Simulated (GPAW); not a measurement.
# VO2: optical spectrum from first principles, part 2 of 2

Aim: the dielectric function of VO2, and the optical constants that follow from it. The cell comes from an older database entry, whose edges can differ from later determinations, mostly by under a per cent.

GPAW 26.7.0; DFT, LDA, plane-wave PAW (GPAW data sets), scalar-relativistic, RPA, optical limit.

So far. Step 2 (Ground state): There are states at the Fermi level within the smearing, so the occupations stay smeared and the carriers get a Drude term.

The database entry behind the starting cell differs from later determinations by our own check (a about 0.6 % short), so it need not match the best structure at ambient conditions.

## Step 4: Dielectric function, RPA

Local fields let the induced charge screen the field inside the cell, which as a rule lowers ε, most along directions where the density is uneven.

This step: DFT, LDA, plane-wave PAW (GPAW data sets), scalar-relativistic, RPA, optical limit (GPAW 26.7.0).

df.py reads:

```python
from gpaw.response.df import DielectricFunction

df = DielectricFunction('full.gpw', frequencies={'type': 'nonlinear', 'domega0': 0.03, 'omega2': 8},
                        ecut=30,
                        eta=0.1,
                        nbands=47,
                        rate=0.2,
                        txt='df.txt')
for direction in ['x', 'z']:
    df.get_dielectric_function(xc='RPA', direction=direction, filename=f'df_{direction}.csv')
```

Command:

```bash
> OMP_NUM_THREADS=1 python df.py
```

The log of the run:

```text
Using integrator: PointIntegrator
NonLinearFrequencyDescriptor(from 0.000 to 89.005 eV, 530 points)
Nonperiodic BCs:  [False False False]
Using integrator: PointIntegrator
NonLinearFrequencyDescriptor(from 0.000 to 89.005 eV, 530 points)
Nonperiodic BCs:  [False False False]
Using integrator: PointIntegrator

Calculating chi0 body with:
    Ground state adapter containing:
    Number of spins: 2
    Number of kpoints: 896
    Number of irreducible kpoints: 168
    Number of completely occupied states: 24
    Number of partially occupied states: 30

    Linear response parametrization:
    q_c: [0.0, 0.0, 0.0]
    Number of frequency points: 530
    Planewave cutoff: 30.0
    Number of bands: 47
    Number of planewaves: 23
    Broadening (eta): 0.1

Integrating chi0 body.

Symmetries of q_c:
    Direct symmetries (Uq -> q): 8
    Indirect symmetries (TUq -> q): 0
In total 8 allowed symmetries.

168 groups of equivalent kpoints. 81.25% reduction.

Integral kind: spectral function

Calculating chi0 optical extensions with:
    Ground state adapter containing:
    Number of spins: 2
    Number of kpoints: 896
    Number of irreducible kpoints: 168
    Number of completely occupied states: 24
    Number of partially occupied states: 30

    Linear response parametrization:
    Number of frequency points: 530
    Planewave cutoff: 30.0
    Number of bands: 47
    Number of planewaves: 23
    Broadening (eta): 0.1
Integrating chi0 head and wings.

Symmetries of q_c:
    Direct symmetries (Uq -> q): 8
    Indirect symmetries (TUq -> q): 0
In total 8 allowed symmetries.

168 groups of equivalent kpoints. 81.25% reduction.

Integral kind: spectral function wings

Calculating drude chi0 with:
    Number of frequency points:530
    Plasma frequency decay rate: 0.2 eV

    Ground state adapter containing:
    Number of spins: 2
    Number of kpoints: 896
    Number of irreducible kpoints: 168
    Number of completely occupied states: 24
    Number of partially occupied states: 30

Symmetries of q_c:
    Direct symmetries (Uq -> q): 8
    Indirect symmetries (TUq -> q): 0
In total 8 allowed symmetries.

168 groups of equivalent kpoints. 81.25% reduction.

Integral kind: intraband
Plasma frequency:
[[2.85-0.j 0.01-0.j 0.  +0.j]
 [0.01-0.j 2.85-0.j 0.  +0.j]
 [0.  +0.j 0.  +0.j 2.44+0.j]]
```

Elapsed: 78 s, on 1 thread of Arm Neoverse V2, shared host; peak memory 0.3 GiB.

Read-outs, printed or worked out from the files:

- centre of weight of the strongest loss peak in the window: 10.50 eV

Sum at mesh points, not converged in k. Table of Im ε by photon energy; read off at these points:

```tsv
photon energy (eV)	E ∥ x	E ∥ z
1.0	10.7	14.1
2.0	1.50	1.59
3.0	6.12	7.42
3.6	6.99	8.60
4.0	6.17	6.27
5.0	3.65	4.99
6.0	3.40	5.25
6.9	5.68	8.70
7.0	5.45	8.49
7.3	5.27	9.32
8.0	3.91	6.43
9.0	1.61	2.98
10.0	1.41	1.20
11.0	1.30	0.772
12.0	1.25	0.454
13.0	1.30	0.875
13.5	1.88	1.03
14.0	1.48	0.794
15.0	1.30	1.24
16.0	1.31	1.70
17.0	1.18	1.57
18.0	1.25	1.83
19.0	1.96	1.95
```

Values under 1 per cm are given as 1; sum at mesh points, not converged in k. Table of absorption coefficient by photon energy:

```tsv
photon energy (eV)	E ∥ x (1/cm)	E ∥ z (1/cm)
1.01	2.9e5	3.3e5
1.99	74938	68123
3.02	3.5e5	4.0e5
3.98	5.9e5	5.9e5
4.98	5.9e5	6.1e5
6.02	5.4e5	7.0e5
6.99	1.0e6	1.3e6
8.03	1.3e6	1.8e6
9.02	8.8e5	1.6e6
10.03	8.0e5	1.3e6
11.03	7.2e5	9.6e5
12.02	6.9e5	4.1e5
13.00	6.9e5	5.2e5
14.04	1.0e6	5.2e5
14.96	8.1e5	7.3e5
16.03	9.6e5	1.1e6
16.96	8.7e5	1.1e6
18.05	9.2e5	1.5e6
18.97	1.4e6	1.6e6
```

The loss function −Im 1/ε at q → 0 has structure finer than the step of the table below, so its rows give means over 0.5 eV, whole bins alone (the curve runs from 0.619 to 19.2 eV). Peaks (eV: height): E ∥ x 1.59: 0.374, 5.12: 0.261, 10.38: 0.806, 14.22: 0.679, 16.13: 0.570; E ∥ z 1.52: 0.321, 11.79: 2.13.

Sum at mesh points, not converged in k. The loss function −Im 1/ε at q → 0 by energy loss; means over each step:

```tsv
energy loss (eV)	E ∥ x	E ∥ z
1.0	0.0891	0.0717
1.5	0.273	0.231
2.0	0.102	0.0597
2.5	0.0550	0.0455
3.0	0.0859	0.0756
3.5	0.108	0.0949
4.0	0.142	0.135
4.5	0.183	0.168
5.0	0.248	0.155
5.5	0.221	0.129
6.0	0.175	0.117
6.5	0.163	0.0973
7.0	0.170	0.109
7.5	0.186	0.112
8.0	0.229	0.128
8.5	0.351	0.161
9.0	0.580	0.206
9.5	0.611	0.236
10.0	0.712	0.366
10.5	0.733	0.555
11.0	0.646	0.868
11.5	0.559	1.66
12.0	0.531	1.48
12.5	0.495	0.684
13.0	0.390	0.498
13.5	0.423	0.548
14.0	0.595	0.514
14.5	0.570	0.392
15.0	0.457	0.381
15.5	0.478	0.372
16.0	0.528	0.391
16.5	0.463	0.453
17.0	0.468	0.431
17.5	0.440	0.403
18.0	0.386	0.475
18.5	0.372	0.478
```

Sum at mesh points, not converged in k. The reflectivity at normal incidence by photon energy; read off at these points:

```tsv
photon energy (eV)	E ∥ x (%)	E ∥ z (%)
1.00	53.5	57.4
1.50	27.0	20.9
2.00	13.0	17.5
2.50	23.6	29.0
3.00	27.7	31.1
3.50	29.6	32.5
3.64	29.7	33.8
4.00	28.5	28.6
4.50	28.2	22.8
5.00	21.0	23.9
5.50	17.2	20.6
6.00	17.5	24.5
6.50	20.8	30.2
7.00	27.9	35.7
7.50	30.9	43.0
8.00	36.2	48.4
8.33	38.9	49.6
8.50	36.3	50.5
9.00	22.9	47.3
9.50	18.7	51.6
9.82	16.5	54.2
10.00	14.7	49.0
10.50	9.25	42.7
11.00	9.25	37.7
11.50	6.63	21.6
12.00	7.11	7.75
12.50	5.72	3.09
13.00	6.28	3.68
13.50	10.9	5.18
13.60	12.0	5.53
14.00	10.6	3.31
14.50	5.37	4.25
15.00	6.65	5.80
15.50	6.63	6.39
16.00	7.70	9.25
16.50	5.34	9.12
17.00	5.78	8.73
17.50	5.75	11.7
18.00	5.89	12.7
18.50	8.15	13.5
19.00	10.8	14.4
```

The Im ε, E ∥ x has structure finer than the step of the table below, so its rows give means over 0.5 eV, whole bins alone (the curve runs from 0.619 to 19.2 eV). Peaks (eV: height): without local fields 3.55: 7.17, 6.87: 6.19, 13.51: 2.07; with local fields 3.55: 7.07, 6.87: 5.71, 13.51: 1.90.

Sum at mesh points, not converged in k. The Im ε, E ∥ x by photon energy; means over each step:

```tsv
photon energy (eV)	without local fields	with local fields
1.0	9.93	10.00
1.5	3.46	3.44
2.0	1.71	1.62
2.5	3.63	3.43
3.0	6.44	6.14
3.5	6.90	6.74
4.0	6.22	6.17
4.5	5.24	5.26
5.0	3.55	3.60
5.5	3.21	3.20
6.0	3.74	3.51
6.5	4.85	4.37
7.0	5.89	5.42
7.5	5.55	5.30
8.0	3.91	4.00
8.5	2.14	2.34
9.0	1.52	1.65
9.5	1.45	1.64
10.0	1.28	1.38
10.5	1.11	1.17
11.0	1.09	1.22
11.5	0.925	1.16
12.0	1.12	1.24
12.5	1.24	1.13
13.0	1.46	1.31
13.5	1.91	1.75
14.0	1.54	1.41
14.5	1.19	1.04
15.0	1.38	1.25
15.5	1.37	1.28
16.0	1.31	1.27
16.5	1.22	1.16
17.0	1.28	1.22
17.5	1.27	1.21
18.0	1.40	1.29
18.5	1.76	1.56
```

At chosen wavelengths:

```tsv
wavelength (nm)	n x	k x	R (%) x	1/α x	n z	k z	R (%) z	1/α z
1064	1.50	2.335	48.7	36 nm	1.57	2.579	52.6	33 nm
633	1.96	0.387	12.1	130 nm	2.30	0.351	16.4	144 nm
532	2.55	0.459	20.4	92 nm	2.96	0.524	25.7	81 nm
450	2.85	1.002	28.0	36 nm	3.05	1.205	31.7	30 nm
405	2.65	1.175	27.9	27 nm	2.87	1.326	31.4	24 nm
365	2.54	1.308	28.6	22 nm	2.70	1.426	31.3	20 nm
248	1.58	1.158	21.0	17 nm	2.06	1.212	23.9	16 nm
```

In reflection the computed colour is blue: x = 0.264, y = 0.293, luminous reflectivity 21 %.

## Step 5: Outcome

| Quantity | Value |
| --- | --- |
| centre of weight of the strongest loss peak in the window, first axis | 10.5 eV |

What this shows: At this level (LDA, RPA) VO2 is a metal. The mesh is too coarse to trust the carriers' weight, the reflectivity or the colour to better than tens of per cent. In reflection the computed colour is blue: x = 0.264, y = 0.293, luminous reflectivity 21 %. The carriers' damping of 0.2 eV is typed, not computed; it shapes the response at the lowest energies. The magnetic state comes from one start and need not be the lowest. The curves end at 19 eV, about where the summed bands run out. In this version of GPAW the matrix elements of the optical limit are incomplete, which can lower ε − 1 by up to a tenth where first-row anions or d states rule, and shift it by more in d metals. GPAW's carrier term has the form −ωp²/(ω + i·rate)², which damps like twice the rate and fails at low energy, so the curves leave the lowest energies out. The sum runs over mesh points 0.17 Å⁻¹ apart with no interpolation, so peaks are partly noise of the mesh, and the Drude plasma energy, a sum over the Fermi surface, isn't converged.

[Machine, clock and banner lines and Python warnings are left out of the logs.]

[Logs are printed without paths, hosts, clocks, repeated set-up lines and the standing remarks that a program may print on its own settings, such as how far it seeks lower states.]

[Hosts, paths, dates, database ids (printed as entryN), source tags and the programs' standing remarks are cut or masked in the printed files.]
